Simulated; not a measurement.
# Si_Li (0) in a 54-atom cell of LiF (Fm-3m)

How does the lattice of LiF (Fm-3m) respond to Si_Li at charge 0, and which states lie at the filling edge? The model is a cell of 54 host atoms with 1 Li taken out and 1 Si put in.

Program: an electronic-structure code. Level of theory: plane-wave PAW DFT, PBEsol; relaxation and single points of a defect supercell. Results are calculated unless marked as measured.

### Step 1. Set-up

The cell holds 54 atoms: 26 Li, 27 F and 1 Si. Cell: a = 8.499 Å, b = 8.499 Å, c = 8.499 Å, α = 60.0°, β = 60.0°, γ = 60.0°. It derives from LiF (space group Fm-3m). Nearest the centre at fractional (0.667, 0.667, 0.333): Si51 at 0.00 Å, F28 at 2.00 Å, F34 at 2.00 Å, F32 at 2.00 Å, F44 at 2.00 Å, F46 at 2.00 Å, F50 at 2.00 Å, Li13 at 2.83 Å.

Screening for the image-charge correction: ε∞ = 2.09, ε0 = 9.46, from a response run on this crystal (DFPT, PBEsol) at that run's own cell.

The cell's shortest repeat is 8.5 Å.

Spin is on, and the cell's moment is fixed at 1 μB.

### Step 2. Geometry, PBEsol

Random displacements of about 0.05 Å break the site symmetry at the start, so that the relaxation can reach a distorted minimum if there is one. Forces are taken at one point at (¼, ¼, ¼). The electron count is odd, so at least one spin is unpaired; this run locks the moment at 1 μB.

The input, q0_M1.relax/input.yaml:

```yaml
crystal:
  lattice:
    - [0.0, 6.00988155, 6.00988155]
    - [6.00988155, 0.0, 6.00988155]
    - [6.00988155, 6.00988155, 0.0]
  atoms:
    - { symbol: Li, position: [0.0, 0.0, 0.0] }
    - { symbol: F, position: [0.16666667, 0.16666667, 0.16666667] }
    - { symbol: Li, position: [0.0, 0.0, 0.33333333] }
    - { symbol: F, position: [0.16666667, 0.16666667, 0.5] }
    - { symbol: Li, position: [0.0, 0.0, 0.66666667] }
    - { symbol: F, position: [0.16666667, 0.16666667, 0.83333333] }
    - { symbol: Li, position: [0.0, 0.33333333, 0.0] }
    - { symbol: F, position: [0.16666667, 0.5, 0.16666667] }
    - { symbol: Li, position: [0.0, 0.33333333, 0.33333333] }
    - { symbol: F, position: [0.16666667, 0.5, 0.5] }
    - { symbol: Li, position: [0.0, 0.33333333, 0.66666667] }
    - { symbol: F, position: [0.16666667, 0.5, 0.83333333] }
    - { symbol: Li, position: [0.0, 0.66666667, 0.0] }
    - { symbol: F, position: [0.16666667, 0.83333333, 0.16666667] }
    - { symbol: Li, position: [0.0, 0.66666667, 0.33333333] }
    - { symbol: F, position: [0.16666667, 0.83333333, 0.5] }
    - { symbol: Li, position: [0.0, 0.66666667, 0.66666667] }
    - { symbol: F, position: [0.16666667, 0.83333333, 0.83333333] }
    - { symbol: Li, position: [0.33333333, 0.0, 0.0] }
    - { symbol: F, position: [0.5, 0.16666667, 0.16666667] }
    - { symbol: Li, position: [0.33333333, 0.0, 0.33333333] }
    - { symbol: F, position: [0.5, 0.16666667, 0.5] }
    - { symbol: Li, position: [0.33333333, 0.0, 0.66666667] }
    - { symbol: F, position: [0.5, 0.16666667, 0.83333333] }
    - { symbol: Li, position: [0.33333333, 0.33333333, 0.0] }
    - { symbol: F, position: [0.5, 0.5, 0.16666667] }
    - { symbol: Li, position: [0.33333333, 0.33333333, 0.33333333] }
    - { symbol: F, position: [0.5, 0.5, 0.5] }
    - { symbol: Li, position: [0.33333333, 0.33333333, 0.66666667] }
    - { symbol: F, position: [0.5, 0.5, 0.83333333] }
    - { symbol: Li, position: [0.33333333, 0.66666667, 0.0] }
    - { symbol: F, position: [0.5, 0.83333333, 0.16666667] }
    - { symbol: Li, position: [0.33333333, 0.66666667, 0.33333333] }
    - { symbol: F, position: [0.5, 0.83333333, 0.5] }
    - { symbol: Li, position: [0.33333333, 0.66666667, 0.66666667] }
    - { symbol: F, position: [0.5, 0.83333333, 0.83333333] }
    - { symbol: Li, position: [0.66666667, 0.0, 0.0] }
    - { symbol: F, position: [0.83333333, 0.16666667, 0.16666667] }
    - { symbol: Li, position: [0.66666667, 0.0, 0.33333333] }
    - { symbol: F, position: [0.83333333, 0.16666667, 0.5] }
    - { symbol: Li, position: [0.66666667, 0.0, 0.66666667] }
    - { symbol: F, position: [0.83333333, 0.16666667, 0.83333333] }
    - { symbol: Li, position: [0.66666667, 0.33333333, 0.0] }
    - { symbol: F, position: [0.83333333, 0.5, 0.16666667] }
    - { symbol: Li, position: [0.66666667, 0.33333333, 0.33333333] }
    - { symbol: F, position: [0.83333333, 0.5, 0.5] }
    - { symbol: Li, position: [0.66666667, 0.33333333, 0.66666667] }
    - { symbol: F, position: [0.83333333, 0.5, 0.83333333] }
    - { symbol: Li, position: [0.66666667, 0.66666667, 0.0] }
    - { symbol: F, position: [0.83333333, 0.83333333, 0.16666667] }
    - { symbol: Si, position: [0.66666667, 0.66666667, 0.33333333] }
    - { symbol: F, position: [0.83333333, 0.83333333, 0.5] }
    - { symbol: Li, position: [0.66666667, 0.66666667, 0.66666667] }
    - { symbol: F, position: [0.83333333, 0.83333333, 0.83333333] }
  host:
    repeats: [3, 3, 3]
    atoms:
      - { symbol: Li, position: [0.0, 0.0, 0.0] }
      - { symbol: F, position: [0.5, 0.5, 0.5] }
basis:
  ecutwfc: 420
  xc_grid: 2
hamiltonian:
  xc: pbesol
  pseudopotentials: { kind: paw, paw: { folder: soft_1 }, xc_functional: pbe }
kpoints:
  mp_grid: { grid: [1, 1, 1], shift: [0.25, 0.25, 0.25] }
magnetization:
  spin_polarized: true
  initial_magnetization: 1
  spin_locking: { lock_magnetization: hard }
scf:
  occupations: { method: fixed }
  max_iter: 100
output:
  forces: true
  charged_corrections:
    epsilon: 2.09
    static_epsilon: 9.46
    defect_position: [0.666667, 0.666667, 0.333333]
relax:
  f_tol: 0.02
  max_steps: 80
  random_displacement: { amplitude: 0.05, seed: 1624 }
checkpoint:
  write: "../q0_M1.relax.run"
  compress: false
  write_wavefunctions: true
  write_every: 100000
```

Run with:

```sh
$ dft run input.yaml --threads 4 --pin off --max-ram 7536MiB --backend cpu --events-out ev --progress --plain --runs-dir out
```

Numbers of over 12 decimals in the logs are rounded to 6 here.

The log of the run:

```text
[... repeated set-up lines and file paths are left out, and long positions are rounded to six places ...]
Engine: dft, x86_64-unknown-linux-gnu
Pseudopotentials: kind: paw
Pseudopotential: Li, paw, valence charge 3, recommended cutoff 420 eV (normal), soft_1/Li.paw
Pseudopotential: F, paw, valence charge 7, recommended cutoff 420 eV (normal), soft_1/F.paw
Pseudopotential: Si, paw, valence charge 4, recommended cutoff 420 eV (normal), soft_1/Si.paw
Functional definition: PBEsol
  exchange = pbesol_x
  correlation = pbesol_c
Crystal: 54 atoms, lattice volume = 434.138 Å³
Basis set: ecut = 420 eV, 8441 PW (Γ), exchange–correlation on 120×120×120 points (8 copies of the dense FFT grid, shifted against one another)
Bands: 190, of which v1, the nominal top of the filled ones, is band 136 counted from 1 (135 counted from 0)
Symmetry: 1 space group operations
k-points: 1
Non-local potential: Li, projectors of the file, l = 0: 3, l = 1: 2, l = 2: 1
Non-local potential: F, projectors of the file, l = 0: 2, l = 1: 2, l = 2: 1
Non-local potential: Si, projectors of the file, l = 0: 2, l = 1: 2, l = 2: 1
PAW form: soft (Blöchl's): semilocal exchange-correlation on the pseudo side does not see the compensation charge
PAW frozen core: F, regenerated for the run's functional, and the local potential with it (the file was generated under x = pbe(κ = 0.804, μ = 0.219515), c = pbe(β = 0.066725))
PAW frozen core: Si, regenerated for the run's functional, and the local potential with it (the file was generated under x = pbe(κ = 0.804, μ = 0.219515), c = pbe(β = 0.066725))
PAW one-centre angular grid: Li, 110 points (default); XC on 64 Gauss nodes
PAW one-centre angular grid: F, 110 points (default); XC on 64 Gauss nodes
PAW one-centre angular grid: Si, 110 points (default); XC on 64 Gauss nodes
Initial density: superposition of atomic densities (chi_scale 0.1, normalization cell, long waves kept (reshape's long-wave potential 0.05 eV rms))
Starting moments: Σ|m| = 1 μB on 54 of 54 sites
Initial wavefunctions: pseudopotential atomic-orbital guess
Functional: x = pbesol(κ = 0.804, μ = 0.123457), c = pbesol(β = 0.046)
SCF iter   1: F=—  HF=-27583.082515 eV  |F-HF|=—  |Δ(HF+E_count)|=         —  Δρ=3.31e-2 (↑3.02e-2 ↓3.31e-2)  dr2=1.17e1  dr2_m=2.22e-2  M=1.000 μB ∫|m|=1.001 μB  β_m=0.30  ethr=3.10e-3  ⟨swp⟩=4.0  Hψ=1235  notcnv=0  defer=94
preconditioner: auto → Resta (q_TF=auto, 2.522 Å⁻¹)  ε∞=3.3  [insulator: Δε(μ)=0.460 eV  Ē_g=14.983 eV  n_scr=112 (ndim 8)  ℏωp=22.9 eV  f_vac=0.000  ε∞_Penn≈3.3]
spin=Collinear: Resta preconditioning applied to the charge; magnetization (m = ρ↑ − ρ↓) channel mixes plain (no charge-response kernel on spin).
SCF iter   2: F=—  HF=-27583.021041 eV  |F-HF|=—  |Δ(HF+E_count)|=   6.15e-2  Δρ=2.24e-2 (↑2.01e-2 ↓2.24e-2)  dr2=4.70e0  dr2_m=2.40e-2  M=1.000 μB ∫|m|=1.004 μB  β_m=0.54  ethr=3.10e-3  ⟨swp⟩=2.0  Hψ=403  notcnv=0  defer=102
SCF iter   3: F=—  HF=-27584.278308 eV  |F-HF|=—  |Δ(HF+E_count)|=    1.26e0  Δρ=7.41e-3 (↑7.41e-3 ↓7.20e-3)  dr2=6.04e-1  dr2_m=1.73e-2  M=1.000 μB ∫|m|=1.037 μB  β_m=0.63  ethr=1.74e-3  ⟨swp⟩=3.0  Hψ=433  notcnv=0  defer=103
SCF iter   4: F=—  HF=-27584.365164 eV  |F-HF|=—  |Δ(HF+E_count)|=   8.69e-2  Δρ=1.46e-3 (↑1.45e-3 ↓1.46e-3)  dr2=2.75e-2  dr2_m=5.93e-4  M=1.000 μB ∫|m|=1.062 μB  β_m=0.67  ethr=2.23e-4  ⟨swp⟩=3.0  Hψ=608  notcnv=0  defer=105
SCF iter   5: F=—  HF=-27584.376692 eV  |F-HF|=—  |Δ(HF+E_count)|=   1.15e-2  Δρ=5.81e-4 (↑5.81e-4 ↓5.29e-4)  dr2=2.96e-3  dr2_m=6.49e-5  M=1.000 μB ∫|m|=1.065 μB  β_m=0.77  ethr=1.01e-5  ⟨swp⟩=2.0  Hψ=505  notcnv=0  defer=105
SCF iter   6: F=—  HF=-27584.380119 eV  |F-HF|=—  |Δ(HF+E_count)|=   3.43e-3  Δρ=2.70e-4 (↑2.69e-4 ↓2.70e-4)  dr2=7.35e-4  dr2_m=2.44e-6  M=1.000 μB ∫|m|=1.065 μB  β_m=0.70  ethr=1.09e-6  ⟨swp⟩=2.0  Hψ=556  notcnv=0  defer=105
SCF iter   7: F=—  HF=-27584.380175 eV  |F-HF|=—  |Δ(HF+E_count)|=   5.63e-5  Δρ=4.40e-5 (↑4.36e-5 ↓4.40e-5)  dr2=2.42e-5  dr2_m=4.39e-7  M=1.000 μB ∫|m|=1.065 μB  β_m=0.82  ethr=2.71e-7  ⟨swp⟩=2.0  Hψ=502  notcnv=0  defer=105
SCF iter   8: F=—  HF=-27584.380193 eV  |F-HF|=—  |Δ(HF+E_count)|=   1.81e-5  Δρ=2.21e-5 (↑2.21e-5 ↓2.07e-5)  dr2=4.74e-6  dr2_m=1.20e-7  M=1.000 μB ∫|m|=1.065 μB  β_m=0.75  ethr=3.69e-9  ⟨swp⟩=4.0  Hψ=878  notcnv=0
SCF iter   9: F=—  HF=-27584.380193 eV  |F-HF|=—  |Δ(HF+E_count)|=   2.71e-7  Δρ=8.63e-6 (↑8.63e-6 ↓6.52e-6)  dr2=6.62e-7  dr2_m=2.76e-8  M=1.000 μB ∫|m|=1.065 μB  β_m=0.71  ethr=1.75e-9  ⟨swp⟩=3.5  Hψ=825  notcnv=0
SCF iter  10: F=-27584.380193 eV  HF=-27584.380193 eV  |F-HF|=9.51e-9  |Δ(HF+E_count)|=   2.68e-8  Δρ=2.52e-6 (↑2.52e-6 ↓1.53e-6)  dr2=5.33e-8  dr2_m=5.12e-9  M=1.000 μB ∫|m|=1.065 μB  ethr=2.44e-10  ⟨swp⟩=3.0  Hψ=743  notcnv=0
SCF 1 converged in 10 iterations: F = -27584.380193 eV  dr2 = 5.33e-8
  greatest PAW one-centre occupation: 1.000 electrons in one spin orbital (limit 2), on the Li atom at site 10 (counted from 0), in its partial waves of l = 0
relax step   1: F+E_penalty+E_count = -27584.38019279 eV  Δ(F+E_penalty+E_count) = +0.000e0 eV  max|allowed force component| = 2.858e0 eV/Å  Δτ_max = 0.0000 Å  (10 SCF iters, dr2 threshold 1.00e-5 eV, accepted)
[... the SCF cycles and remarks between the steps are left out from here to the last step ...]
relax step   2: F+E_penalty+E_count = -27586.04239270 eV  Δ(F+E_penalty+E_count) = -1.662e0 eV  max|allowed force component| = 2.104e0 eV/Å  Δτ_max = 0.1262 Å  (6 SCF iters, dr2 threshold 1.00e-4 eV, accepted)
relax step   3: F+E_penalty+E_count = -27587.00351983 eV  Δ(F+E_penalty+E_count) = -9.611e-1 eV  max|allowed force component| = 2.398e-1 eV/Å  Δτ_max = 0.1991 Å  (5 SCF iters, dr2 threshold 1.00e-4 eV, accepted)
relax step   4: F+E_penalty+E_count = -27587.07967639 eV  Δ(F+E_penalty+E_count) = -7.616e-2 eV  max|allowed force component| = 1.393e-1 eV/Å  Δτ_max = 0.0319 Å  (6 SCF iters, dr2 threshold 3.59e-6 eV, accepted)
relax step   5: F+E_penalty+E_count = -27587.00776962 eV  Δ(F+E_penalty+E_count) = +7.191e-2 eV  max|allowed force component| = 5.026e-1 eV/Å  Δτ_max = 0.2000 Å  (8 SCF iters, dr2 threshold 1.21e-6 eV, rejected (line search))
relax step   6: F+E_penalty+E_count = -27587.13726137 eV  Δ(F+E_penalty+E_count) = -5.758e-2 eV  max|allowed force component| = 1.482e-1 eV/Å  Δτ_max = 0.0755 Å  (9 SCF iters, accepted)
relax step   7: F+E_penalty+E_count = -27587.18265124 eV  Δ(F+E_penalty+E_count) = -4.539e-2 eV  max|allowed force component| = 1.800e-1 eV/Å  Δτ_max = 0.1000 Å  (7 SCF iters, dr2 threshold 7.41e-6 eV, accepted)
relax step   8: F+E_penalty+E_count = -27587.19780670 eV  Δ(F+E_penalty+E_count) = -1.516e-2 eV  max|allowed force component| = 1.468e-1 eV/Å  Δτ_max = 0.0631 Å  (6 SCF iters, dr2 threshold 3.24e-5 eV, accepted)
relax step   9: F+E_penalty+E_count = -27587.10873413 eV  Δ(F+E_penalty+E_count) = +8.907e-2 eV  max|allowed force component| = 6.710e-1 eV/Å  Δτ_max = 0.2000 Å  (7 SCF iters, dr2 threshold 1.43e-5 eV, rejected (line search))
relax step  10: F+E_penalty+E_count = -27587.21168285 eV  Δ(F+E_penalty+E_count) = -1.388e-2 eV  max|allowed force component| = 1.380e-1 eV/Å  Δτ_max = 0.1000 Å  (9 SCF iters, accepted)
relax step  11: F+E_penalty+E_count = -27587.19017421 eV  Δ(F+E_penalty+E_count) = +2.151e-2 eV  max|allowed force component| = 2.419e-1 eV/Å  Δτ_max = 0.1000 Å  (6 SCF iters, dr2 threshold 1.27e-5 eV, rejected (line search))
relax step  12: F+E_penalty+E_count = -27587.22123634 eV  Δ(F+E_penalty+E_count) = -9.553e-3 eV  max|allowed force component| = 7.731e-2 eV/Å  Δτ_max = 0.0324 Å  (8 SCF iters, accepted)
relax step  13: F+E_penalty+E_count = -27587.22619225 eV  Δ(F+E_penalty+E_count) = -4.956e-3 eV  max|allowed force component| = 2.781e-2 eV/Å  Δτ_max = 0.0500 Å  (7 SCF iters, dr2 threshold 1.88e-6 eV, accepted)
relax step  14: F+E_penalty+E_count = -27587.22758416 eV  Δ(F+E_penalty+E_count) = -1.392e-3 eV  max|allowed force component| = 9.475e-2 eV/Å  Δτ_max = 0.0741 Å  (8 SCF iters, accepted)
relax step  15: F+E_penalty+E_count = -27587.23001167 eV  Δ(F+E_penalty+E_count) = -2.428e-3 eV  max|allowed force component| = 2.992e-2 eV/Å  Δτ_max = 0.0277 Å  (7 SCF iters, dr2 threshold 1.16e-6 eV, accepted)
SCF iter   1: F=—  HF=-27587.228586 eV  |F-HF|=—  |Δ(HF+E_count)|=         —  Δρ=1.09e-3 (↑1.09e-3 ↓8.50e-4)  dr2=6.08e-3  dr2_m=5.93e-4  M=1.000 μB ∫|m|=1.047 μB  β_m=0.30  ethr=3.00e-5  ⟨swp⟩=5.0  Hψ=824  notcnv=0  defer=105
SCF iter   2: F=—  HF=-27587.228993 eV  |F-HF|=—  |Δ(HF+E_count)|=   4.06e-4  Δρ=7.83e-4 (↑7.83e-4 ↓5.95e-4)  dr2=3.15e-3  dr2_m=3.28e-4  M=1.000 μB ∫|m|=1.047 μB  β_m=0.65  ethr=2.24e-6  ⟨swp⟩=1.5  Hψ=399  notcnv=0  defer=105
SCF iter   3: F=—  HF=-27587.229635 eV  |F-HF|=—  |Δ(HF+E_count)|=   6.42e-4  Δρ=1.57e-4 (↑1.57e-4 ↓1.52e-4)  dr2=2.83e-4  dr2_m=5.16e-6  M=1.000 μB ∫|m|=1.047 μB  β_m=0.58  ethr=1.16e-6  ⟨swp⟩=2.0  Hψ=480  notcnv=0  defer=103
SCF iter   4: F=—  HF=-27587.229585 eV  |F-HF|=—  |Δ(HF+E_count)|=   4.97e-5  Δρ=4.35e-5 (↑4.29e-5 ↓4.35e-5)  dr2=1.46e-5  dr2_m=7.51e-7  M=1.000 μB ∫|m|=1.047 μB  β_m=0.79  ethr=1.05e-7  ⟨swp⟩=2.0  Hψ=501  notcnv=0  defer=99
SCF iter   5: F=—  HF=-27587.230162 eV  |F-HF|=—  |Δ(HF+E_count)|=   5.77e-4  Δρ=1.40e-5 (↑1.34e-5 ↓1.40e-5)  dr2=1.88e-6  dr2_m=2.14e-8  M=1.000 μB ∫|m|=1.047 μB  β_m=0.74  ethr=5.39e-9  ⟨swp⟩=2.0  Hψ=501  notcnv=0  defer=98
SCF iter   6: F=—  HF=-27587.230162 eV  |F-HF|=—  |Δ(HF+E_count)|=   1.29e-7  Δρ=4.97e-6 (↑4.91e-6 ↓4.97e-6)  dr2=2.71e-7  dr2_m=5.87e-9  M=1.000 μB ∫|m|=1.047 μB  β_m=0.69  ethr=6.93e-10  ⟨swp⟩=2.0  Hψ=500  notcnv=0  defer=98
iter 7 did not close the SCF: its close was put off for a magnetic moment that had not settled (scf_convergence_deferred on its scf_iter line)
SCF iter   7: F=-27587.230162 eV  HF=-27587.230162 eV  |F-HF|=3.84e-9  |Δ(HF+E_count)|=   2.14e-8  Δρ=1.32e-6 (↑1.32e-6 ↓1.21e-6)  dr2=2.01e-8  dr2_m=1.86e-9  M=1.000 μB ∫|m|=1.047 μB  β_m=0.85  ethr=3.69e-11  ⟨swp⟩=3.0  Hψ=824  notcnv=0
SCF iter   8: F=-27587.230162 eV  HF=-27587.230162 eV  |F-HF|=1.20e-9  |Δ(HF+E_count)|=   9.27e-9  Δρ=4.87e-7 (↑4.87e-7 ↓4.76e-7)  dr2=2.42e-9  dr2_m=7.80e-11  M=1.000 μB ∫|m|=1.047 μB  ethr=7.43e-12  ⟨swp⟩=1.0  Hψ=864  notcnv=0
SCF 16 converged in 8 iterations: F = -27587.230162 eV  dr2 = 2.42e-9
relax step  16: F+E_penalty+E_count = -27587.23016169 eV  Δ(F+E_penalty+E_count) = -1.500e-4 eV  max|allowed force component| = 1.009e-2 eV/Å  Δτ_max = 0.0261 Å  (8 SCF iters, accepted)
NSCF: frozen V_eff on 1 k-points
the band table was solved once a step of the walk had ended and its energy, with any forces and stress, was formed, with the checks that follow a solve (1847 applications of the Hamiltonian). They found nothing against the state; [...]
SCF converged after 8 iterations
Stability checked in part: among states of this total moment the steps that led to this state did not find it unstable. No probe was made; neither looks for a lower state of another moment (fixed_total_moment; see scf.lower_state_search)
Magnetization: 1.0000 μB (136.0000 up, 135.0000 down)
Absolute magnetization: 1.0520 μB (∫|ρ↑−ρ↓|, with the PAW one-centre terms)
Spin contamination: 0.0026 ħ² per cell (⟨S²⟩ above its minimum at these occupations)
Per-site moments (μB) at R_I (Å): [(-7.138508112037162e-5, 0.777125), (6.955246496157083e-5, 0.800039), (5.519649192481745e-5, 0.824487), [... 51 left out ...]
Free energy (F): -27587.230162 eV
Harris-Foulkes:  -27587.230162 eV  (|F-HF|=1.20e-9)
Internal energy: -27587.230162 eV  (E = F + TS)
E sigma→0 (E₀):  -27587.230162 eV
Fermi energy:    7.649565 (↑ 7.649565, ↓ 4.715807) eV
--- Per-component energies (eV) ---
  E_band       = -2985.353949
  E_kinetic    = 5857.198130
  E_local      = -17475.479388  (includes V_loc(G=0)·N_el)
  E_nonlocal   = 1886.388311
  E_hartree    = 6089.350496
  E_xc         = -2367.465727
  E_vxc        = -3033.921372  (∫ρ·V_xc dr)
  E_paw        = -6439.393976  (= ΣΔE_a)
  E_vpaw       = -2398.266256  (= ΣTr[D̂ρ^β])
  E_aug_tail   = 0.026438  (compensation charges beyond the density's cutoff)
  E_ewald      = -15139.031959
  E_core_change = 1.177513  (= ΣΔE_core)
  E_smearing   = -0.000000  (= −TS)
  E_closure    = -0.000000  (closes the sum)
  Σ components = -27587.230162   (vs F -27587.230162, Δ=0.00e0)
--- Forces (eV/Å), atoms counted from 1 ---
  atom   1  Li     0.00093311     0.00005682     0.00165479
  atom   2  F     -0.00040527     0.00225413     0.00070714
  [... 25 atoms left out ...]
  atom  28  F      0.00087345    -0.00947844    -0.00603990
  [... 3 atoms left out ...]
  atom  32  F     -0.00546697     0.00458487    -0.00522674
  [... 1 atom left out ...]
  atom  34  F      0.00311732     0.01009172    -0.00075107
  atom  35  Li     0.00570173    -0.00094164    -0.00401286
  [... 8 atoms left out ...]
  atom  44  F     -0.00307218    -0.00830057     0.00159453
  [... 1 atom left out ...]
  atom  46  F      0.00475492    -0.00351874     0.00622708
  atom  47  Li    -0.00209822    -0.00187061     0.00306243
  [... 2 atoms left out ...]
  atom  50  F     -0.00154542     0.00874586     0.00638240
  atom  51  Si    -0.00035157    -0.00020087     0.00095779
  [... 1 atom left out ...]
  atom  53  Li     0.00387585     0.00203595    -0.00068494
  [... 1 atom left out ...]
  max |Σ_I F_I| component: 1.24e-6 eV/Å
--- Band table (eV) ---
  k-point 0 ↑: bands = ["-39.0011", "-38.9932", "-38.9821", "-38.9744", [... 182 left out ...] "18.4970", "18.6918", "18.7525", "18.8953"]
  k-point 0 ↓: bands = ["-39.0012", "-38.9934", "-38.9822", "-38.9746", [... 182 left out ...] "18.5592", "18.7647", "18.8331", "18.9399"]
--- Relaxed structure (16 steps of the walk, 13 accepted, 0 SCFs on fresh bases) ---
  F+E_penalty+E_count = -27587.23016169 eV   max|allowed force component| = 1.009e-2 eV/Å
  atoms:
    - { symbol: Li, position: [-0.001271, 3.8362755509129985e-5, 8.953639762845976e-5] }
    - { symbol: F, position: [0.157110, 0.176332, 0.165980] }
    [... 25 atoms left out ...]
    - { symbol: F, position: [0.495909, 0.486532, 0.513927] }
    [... 3 atoms left out ...]
    - { symbol: F, position: [0.460082, 0.880577, 0.125876] }
    [... 1 atom left out ...]
    - { symbol: F, position: [0.485700, 0.847590, 0.504071] }
    - { symbol: Li, position: [0.325689, 0.667171, 0.674035] }
    [... 8 atoms left out ...]
    - { symbol: F, position: [0.847391, 0.486495, 0.162019] }
    [... 1 atom left out ...]
    - { symbol: F, position: [0.873577, 0.454097, 0.539745] }
    - { symbol: Li, position: [0.677399, 0.326372, 0.673115] }
    [... 2 atoms left out ...]
    - { symbol: F, position: [0.837691, 0.847732, 0.152136] }
    - { symbol: Si, position: [0.666189, 0.666781, 0.333390] }
    [... 1 atom left out ...]
    - { symbol: Li, position: [0.678426, 0.654857, 0.670160] }
    [... 1 atom left out ...]
```

The job ended after 2.4 min (4 threads of Intel Xeon Platinum 8375C at 2.90GHz (Ice Lake), shared host; peak memory 1.3 GiB; 6.8 min of CPU time).

Step by step:

```csv
step,energy less that of the first step (eV),largest force component (eV/Å)
1,0.0000,2.8576
2,-1.6622,2.1042
3,-2.6233,0.2398
4,-2.6995,0.1393
5,-2.6276,0.5026
6,-2.7571,0.1482
7,-2.8025,0.1799
8,-2.8176,0.1468
9,-2.7285,0.6710
10,-2.8315,0.1380
11,-2.8100,0.2419
12,-2.8410,0.0773
13,-2.8460,0.0278
14,-2.8474,0.0948
15,-2.8498,0.0299
16,-2.8500,0.0101
```

Relaxation steps 5, 9, 11 were tried and not accepted.

The atoms that moved most (Å, from the sites as typed, ahead of the random displacement, the mean shift of all atoms taken out):

```csv
atom,dx,dy,dz,length
F32,0.038,-0.483,0.041,0.486
F46,-0.038,0.483,-0.037,0.486
Li11,0.003,0.193,0.004,0.193
Li19,-0.003,-0.193,-0.003,0.193
F28,0.002,0.061,-0.109,0.125
F34,0.109,-0.059,-0.003,0.125
F50,-0.002,-0.059,0.110,0.125
F44,-0.110,0.059,0.000,0.124
```

The largest force component ends at 0.0101 eV/Å, within the tolerance of 0.02 eV/Å. The energy fell by 2.85 eV, counted from the randomly displaced start.

Neighbours of Si51 at the end:

```csv
atom,distance (Å)
F28,2.108
F34,2.113
F44,2.114
F50,2.119
F32,2.487
F46,2.487
Li33,2.862
Li49,2.865
Li53,2.865
Li15,2.867
Li47,2.892
Li21,2.893
Li9,2.894
Li45,2.894
Li35,2.895
Li37,2.896
```

(Part 1 of 2 ends here.)

[Logs are printed without paths, hosts, clocks, repeated set-up lines and the standing remarks that a program may print on its own settings, such as how far it seeks lower states.]

[Hosts, paths, dates, database ids (printed as entryN), source tags and the programs' standing remarks are cut or masked in the printed files.]

[A defect's name tells the site on which it was built; relaxed atoms can leave that site.]

[For some hosts the program warned that the k-mesh of the response run may be too coarse for force constants and the static dielectric constant; such warnings are not shown here.]
